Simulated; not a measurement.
# Charge state +1 of H_i (bond centre, by F) in ScF3 (Pm-3m), part 2 of 2

Wanted: the geometry of H_i (bond centre, by F) at charge +1 in ScF3 (Pm-3m), and the states that it brings. We take a cell of 48 host atoms with 1 H put in.

Plane-wave PAW DFT, LDA; relaxation and single points of a defect supercell at fixed charge in a uniform background.

So far. Step 2 (Geometry, LDA): Among the atoms that came to bonding distance: F46–H49 1.08 Å (from 2.22).

## Step 3: Levels and charges at this geometry

Level of this step: plane-wave PAW DFT, LDA; single point of a charged defect supercell on the structure relaxed with LDA.

This run also reports how far each state near the gap is spread.

qp1.point/input.yaml

```yaml
crystal:
  checkpoint: "../qp1.relax_smeared.run"
  host: checkpoint
total_charge: 1
basis:
  ecutwfc: 420
  xc_grid: 2
hamiltonian:
  xc: lda
kpoints:
  mp_grid: { grid: [1, 1, 1] }
scf:
  occupations: { method: fermi_dirac, width: 0.01 }
  max_iter: 60
output:
  forces: true
  eigenvalues: true
  charged_corrections:
    epsilon: 2.25
    static_epsilon: 8.33
    defect_position: [0.499517, 0.250483, 0.500241]
  eigenstates: { localisation: true }
  populations: true
  band_densities: [{ bands: [v1, v1] }, { bands: [c1, c1] }]
  write_density: true
  write_potential: true
  volumetric_format: npy
  elf: true
checkpoint:
  write: "../qp1.point.run"
  compress: false
  write_wavefunctions: false
  write_every: 100000
```

Run with:

```bash
$ dft run input.yaml --threads 4 --pin off --max-ram 7536MiB --backend cpu --events-out ev --progress --plain --runs-dir out
```

Numbers of over 12 decimals in the logs are rounded to 6 here.

Output:

```text
[...]
crystal.checkpoint: the structure is that of <dir>, a `relax` run, at its step 18: its result, under lda at a charge of 1 e; 49 atoms read, 0 with a starting moment; no density is read with it (checkpoint.read); crystal.structure_sha256 for this input is
[...]
Crystal: 49 atoms, lattice volume = 752.610 Å³
Basis set: ecut = 420 eV, 14745 PW (Γ), exchange–correlation on 120×120×160 points (8 copies of the dense FFT grid, shifted against one another)
Bands: 241, of which v1, the nominal top of the filled ones, is band 192 counted from 1 (191 counted from 0)
Symmetry: 1 space group operations
[...]
k-points: 1
[...]
SCF iter   1: F=—  HF=-53752.345400 eV  |F-HF|=—  |Δ(HF+E_count)|=         —  Δρ=1.17e-2  dr2=8.59e-1  ethr=1.77e-3  ⟨swp⟩=4.0  Hψ=863  notcnv=0  defer=12
[...]
SCF iter   9: F=-53752.118397 eV  HF=-53752.118397 eV  |F-HF|=3.10e-8  |Δ(HF+E_count)|=   1.89e-7  Δρ=1.50e-6  dr2=1.75e-8  ethr=2.60e-11  ⟨swp⟩=14.0  Hψ=1680  notcnv=0
SCF 1 converged in 9 iterations: F = -53752.118397 eV  dr2 = 1.75e-8
[...]
SCF converged after 9 iterations
Free energy (F): -53752.118397 eV
[...]
Internal energy: -53752.118397 eV  (E = F + TS)
E sigma→0 (E₀):  -53752.118397 eV
Fermi energy:    2.783152 eV
[...]
--- Forces (eV/Å), atoms counted from 1 ---
  atom   1  Sc    -0.00011315     0.00029270     0.00020871
  atom   2  Sc     0.00021324    -0.00056730     0.00043393
  [... 2 atoms left out ...]
  atom   5  Sc    -0.00020591     0.00007055    -0.00033348
  [... 8 atoms left out ...]
  atom  14  F      0.00023457     0.00139094    -0.00083444
  [... 5 atoms left out ...]
  atom  20  F      0.00094914     0.00000511    -0.00074251
  [... 7 atoms left out ...]
  atom  28  Sc    -0.00038898    -0.00031159     0.00133344
  [... 5 atoms left out ...]
  atom  34  F     -0.00037409    -0.00004196     0.00012575
  [... 1 atom left out ...]
  atom  36  F     -0.00033101     0.00032863     0.00054440
  atom  37  F      0.00035985    -0.00041442    -0.00022033
  [... 5 atoms left out ...]
  atom  43  F     -0.00100838     0.00048124     0.00062195
  [... 2 atoms left out ...]
  atom  46  F      0.00081322     0.00107114    -0.00164584
  [... 2 atoms left out ...]
  atom  49  H     -0.00014442    -0.00356591     0.00186009
  max |Σ_I F_I| component: 1.26e-5 eV/Å
--- Charged-cell corrections in eV (Makov–Payne, q = +1.000 e, ε = 2.250 of the electrons, 8.330 with the ions) ---
[...]
E_corr1          = +0.992460  (monopole, q²α_M/2εL)
  F Makov-Payne    = n/a  (the rows are of the electrons' constant alone; dft place-levels tells what screens the charge)
[...]
--- Band table (eV) ---
[...]
--- Löwdin populations: 49 sites ---
  site symbol       q [e]
     0     Sc      9.5964
     1     Sc      9.6016
  [... 2 atoms left out ...]
     4     Sc      9.6021
  [... 8 atoms left out ...]
    13      F      7.4277
  [... 5 atoms left out ...]
    19      F      7.4333
  [... 7 atoms left out ...]
    27     Sc      9.5944
  [... 5 atoms left out ...]
    33      F      7.4357
  [... 1 atom left out ...]
    35      F      7.4353
    36      F      7.4012
  [... 5 atoms left out ...]
    42      F      7.3963
  [... 2 atoms left out ...]
    45      F      7.3941
  [... 2 atoms left out ...]
    48      H      0.5400
  spilling = 0.002311 (of n_electrons = 384.000000)
--- Band densities, each state counted as filled ---
  window                                       electrons  max residual (eV)  cut levels
  bands: [v1, v1]                               2.000000             3.2e-9           0
  bands: [c1, c1]                               2.000000             9.4e-5           0
```

Elapsed: 3.4 s, on 4 threads of Intel Xeon 6975P-C (Granite Rapids), shared host; peak memory 0.94 GiB.

In the SCF lines HF is the Harris–Foulkes energy and dr2 the Hartree energy of the density residual, in eV; the loop may stop once dr2 is under the threshold and the program's other checks hold. Hψ counts applications of the Hamiltonian.

From eigenstates.tsv, first k-point; energies on the run's zero. The participation number counts the atoms that a state is spread over, of 49; bands count from 0.

```
spin  band  energy (eV)  occupation  participation  largest share on  share
both   186       -0.480        2.00           19.0               F19   0.09
both   187       -0.465        2.00           14.2               F22   0.15
both   188       -0.447        2.00           14.8                F7   0.16
both   189       -0.410        2.00           14.8               F19   0.11
both   190       -0.381        2.00           11.1               F18   0.14
both   191       -0.374        2.00            9.6               F17   0.16
both   192        5.936        0.00            7.7              Sc28   0.26
both   193        5.991        0.00           11.8              Sc28   0.21
both   194        6.085        0.00           15.8              Sc28   0.14
both   195        6.128        0.00            8.9              Sc25   0.17
both   196        6.288        0.00            4.3              Sc28   0.46
```

Under LDA at the zone centre alone, the highest filled state is spread over 10 of 49 atoms, and the lowest empty one, 6.31 eV above it, is spread over 8 of 49 atoms.

Löwdin populations of the atoms near the centre, and their excess over far atoms of the same element, which can also hold differences between inequivalent host sites (the log counts sites from 0):

```
atom  distance from the centre (Å)  electrons  excess
 F14                          1.00      7.428  -0.002
Sc28                          1.17      9.594  -0.005
 H49                          1.51      0.540       -
 F46                          2.05      7.394  -0.035
 F34                          2.18      7.436   0.006
 F36                          2.19      7.435   0.006
 F43                          2.32      7.396  -0.033
 Sc5                          2.99      9.602   0.003
```

Smooth density of the highest filled band in the bc plane at fractional x = 0.500, through the centre, with atoms of Sc and F within 0.45 Å of it.

Values in units of 1e-2 Å⁻³, 13 rows by 16 columns, each cell a mean:
```
0.2 0.0 0.0 0.0 0.1 0.7 0.0 0.0 0.0 0.0 0.0 0.0 0.0 0.0 0.0 0.1
0.0 0.0 0.0 0.0 0.1 1.0 0.1 0.0 0.0 0.0 0.3 0.1 0.0 0.0 0.0 0.0
0.0 0.0 0.0 0.0 0.0 0.0 0.0 0.0 0.0 0.0 0.3 0.1 0.0 0.0 0.0 0.0
0.0 0.0 0.0 0.0 0.0 0.0 0.0 0.0 0.0 0.0 0.0 0.0 0.0 0.0 0.0 0.0
0.0 0.0 0.0 0.0 0.0 0.0 0.0 0.0 0.0 0.0 0.0 0.0 0.0 0.0 0.0 0.0
0.0 0.0 0.0 0.0 0.0 0.0 0.0 0.0 0.0 0.0 0.0 0.0 0.0 0.0 0.0 0.0
0.1 0.0 0.0 0.0 0.0 0.0 0.0 0.0 0.0 0.0 0.0 0.0 0.0 0.0 0.0 0.0
0.0 0.0 0.0 0.0 0.0 0.0 0.0 0.0 0.0 0.0 0.0 0.0 0.0 0.0 0.0 0.0
0.0 0.0 0.0 0.0 0.0 0.0 0.0 0.0 0.0 0.0 0.0 0.0 0.0 0.0 0.0 0.0
1.6 0.0 0.0 0.0 0.0 0.0 0.0 0.0 0.0 0.0 0.0 0.0 0.0 0.0 0.0 1.0
0.1 0.0 0.0 0.0 0.0 0.3 0.0 0.0 0.0 0.0 0.0 0.0 0.0 0.0 0.0 0.1
0.0 0.0 0.0 0.0 0.0 0.0 0.0 0.0 0.0 0.0 0.0 0.0 0.0 0.0 0.0 0.0
0.6 0.0 0.0 0.0 0.0 0.0 0.0 0.0 0.0 0.0 0.0 0.0 0.0 0.0 0.0 0.4
```
Columns run along b (8.9 Å), rows up along c (11.2 Å). Atoms in or near the plane, at fractional coordinates: Sc at (0.17, 0.09), Sc at (0.50, 0.25), Sc at (0.83, 0.42), F at (0.33, 0.17), F at (0.66, 0.34), F at (0.00, 0.00), F at (0.00, 0.25), F at (0.31, 0.42), F at (0.67, 0.09), Sc at (0.16, 0.60), Sc at (0.51, 0.75), Sc at (0.83, 0.92), F at (0.34, 0.67), F at (0.67, 0.84) and more.

Smooth density of the lowest empty band in the bc plane at fractional x = 0.500, through the centre, with atoms of Sc and F within 0.45 Å of it.

Ten steps, logarithmic in the rise over the least value, from '0' (0.00 Å⁻³) to '9' (0.30 Å⁻³), each cell a mean:
```
0112331010000001346687400
1001111000000000246888763
3100000000122210012488775
3100000011145421000377434
2100000134557610000244311
3101100135778775310012222
0034420133358876420000001
3337742131147733320000002
5778952133234420100000013
4689998520111210000010002
1149988641000000000233210
2147853431000000121266433
3213541000000000246678510
2100121000011000246888643
2100000000133200011488774
2100000122146520001477433
0000000135668720101244300
0000000025788875310011100
0012210001368887420000000
2114531000147734320000001
3556740110124430100000001
3577875421001210000110001
1236777531000000001232100
0015752321000001221365310
```
Columns run along b (8.9 Å), rows up along c (11.2 Å). Atoms in or near the plane, at fractional coordinates: Sc at (0.17, 0.09), Sc at (0.50, 0.25), Sc at (0.83, 0.42), F at (0.33, 0.17), F at (0.66, 0.34), F at (0.00, 0.00), F at (0.00, 0.25), F at (0.31, 0.42), F at (0.67, 0.09), Sc at (0.16, 0.60), Sc at (0.51, 0.75), Sc at (0.83, 0.92), F at (0.34, 0.67), F at (0.67, 0.84) and more.

Electrostatic potential energy in the bc plane at fractional x = 0.500, through the centre, with atoms of Sc and F within 0.45 Å of it. With pseudopotentials it is smooth inside the atoms' cores, unlike the true potential.

Ten even steps from '_' (-58 eV) to '@' (9 eV), each cell a mean:
```
--==%%@@%%%%%%****%%@@@@@@@@@@@@@@%%**==::--**##==
%%%%@@@@@@@@##--::--%%@@@@@@@@@@@@%%**::____--**%%
@@@@@@@@@@@@@@**----##@@@@@@@@**++**##++..__--**%%
@@@@@@@@@@@@@@@@%%%%%%####%%%%==::::**%%##****##%%
**@@@@@@@@@@@@@@@@%%**==--==##**==--**@@@@%%%%##++
::++@@@@@@@@@@@@@@%%++..____==##%%%%@@@@@@@@@@**::
--==%%@@@@@@@@****####==..__--##%%@@@@@@@@@@@@%%++
%%########%%##--::--####**++**%%@@@@@@@@@@@@@@@@@@
%%##==::::++##++----##@@@@%%%%**++**@@@@@@@@@@@@@@
%%##--____::**%%%%%%@@@@@@@@@@==::::**@@@@@@@@@@@@
**##**--::--**%%@@@@@@@@@@@@@@%%==--++%%@@@@@@%%++
::==##########%%@@@@@@@@@@@@@@@@@@%%%%####%%%%**::
--==%%@@@@%%%%**##@@@@@@@@@@@@@@@@%%##==::==**##++
%%%%@@@@@@@@%%==--++@@@@@@@@@@@@@@%%**::____::**%%
@@@@@@@@@@@@@@##++**%%@@@@@@@@++==**##++..__::**%%
@@@@@@@@@@@@@@@@@@%%%%####%%%%--::::**%%**++**##%%
**@@@@@@@@@@@@@@@@%%**----==##**====**@@@@%%%%##++
::++@@@@@@@@@@@@@@%%++..____==##%%%%@@@@@@@@@@**::
--==%%@@@@@@%%++++####--____--##%%@@@@@@@@@@@@%%==
%%%%######%%##--::--####**++**##%%@@@@@@@@@@@@@@@@
@@##++----++##**--==##@@%%%%%%**++##@@@@@@@@@@@@@@
@@##==____..++%%%%@@@@@@@@@@@@==::--**@@@@@@@@@@@@
**##**::__..++##@@@@@@@@@@@@@@%%==--**@@@@@@@@%%++
::==%%##++++##%%@@@@@@@@@@@@@@@@@@%%%%####%%%%**::
```
Columns run along b (8.9 Å; values clipped at the 3rd and 97th percentile), rows up along c (11.2 Å). Atoms in or near the plane, at fractional coordinates: Sc at (0.17, 0.09), Sc at (0.50, 0.25), Sc at (0.83, 0.42), F at (0.33, 0.17), F at (0.66, 0.34), F at (0.00, 0.00), F at (0.00, 0.25), F at (0.31, 0.42), F at (0.67, 0.09), Sc at (0.16, 0.60), Sc at (0.51, 0.75), Sc at (0.83, 0.92), F at (0.34, 0.67), F at (0.67, 0.84) and more.

From the caveats of place-levels on the LDA run of this state at the zone centre alone, each cut to its opening words:

- charge +1: it parts from the run at its places by a charge that spreads by about 3.7 Å along one vector (1.4 Å or more is wide), by its potential at epsilon 2.25, taken [...]
- charge +1: its only k-point is the zone centre, where a defect's energies can be off by tenths of an eV or more
- charge +1: its alignment with the host at atomic sites is doubtful: the mean over the far sites moves by -0.0634 eV from their farther parts to their nearer, more than [...]
- charge +1: its displacements don't fall off away from the defect: farther atoms stand 0.055 Å off the host's places

## Step 4: Outcome

| Property | Result |
| --- | --- |
| charge | +1 |
| total moment | none, the run has no spin polarisation |
| energy gained in the first finished relaxation of this state as set up | 14.62 eV, from the start as set up |
| largest displacement from the places given at the start | 1.52 Å |
| neighbours of H49 | F 1.08, F 1.25, Sc 2.25, F 2.51, F 2.77, F 2.79, F 2.82 Å |
| highest filled state at the first k-point | spread over 10 of 49 atoms |
| lowest empty state at the first k-point | 6.31 eV above it, spread over 8 of 49 atoms |

At charge +1 the cell relaxes by 14.62 eV from its start (a figure that depends in part on that start) in its first finished relaxation; after the last one (LDA) atoms stand up to 1.52 Å from the places given at the start; at the first k-point the highest filled state is spread over 10 of 49 atoms and the lowest empty one lies 6.31 eV above it. place-levels (LDA) holds charge +1 at 0 μB. The energy fell by 14.615 eV from the randomly displaced start; against the sites as typed, H49 ends farthest off, by 1.52 Å, once the mean shift is taken out. H49 ends 1.51 Å from where it was put, so the defect's name tells the start alone. Against a neutral run at the same places, place-levels reads the difference in charge as wide (3.65 Å where it is widest against the cell, wide from 1.38 Å); the carrier so read can be that of either run. Keep in mind: sampling at the zone centre alone can move energies of charged and open-shell states by tenths of an eV or more in cells of this size; the images are only 8.9 Å apart; LDA makes the gap too small and tends to spread out bound carriers.

[Logs are printed without paths, hosts, clocks, repeated set-up lines and the standing remarks that a program may print on its own settings, such as how far it seeks lower states.]

[Hosts, paths, dates, database ids (printed as entryN), source tags and the programs' standing remarks are cut or masked in the printed files.]

[A defect's name tells the site on which it was built; relaxed atoms can leave that site.]

[For some hosts the program warned that the k-mesh of the response run may be too coarse for force constants and the static dielectric constant; such warnings are not shown here.]
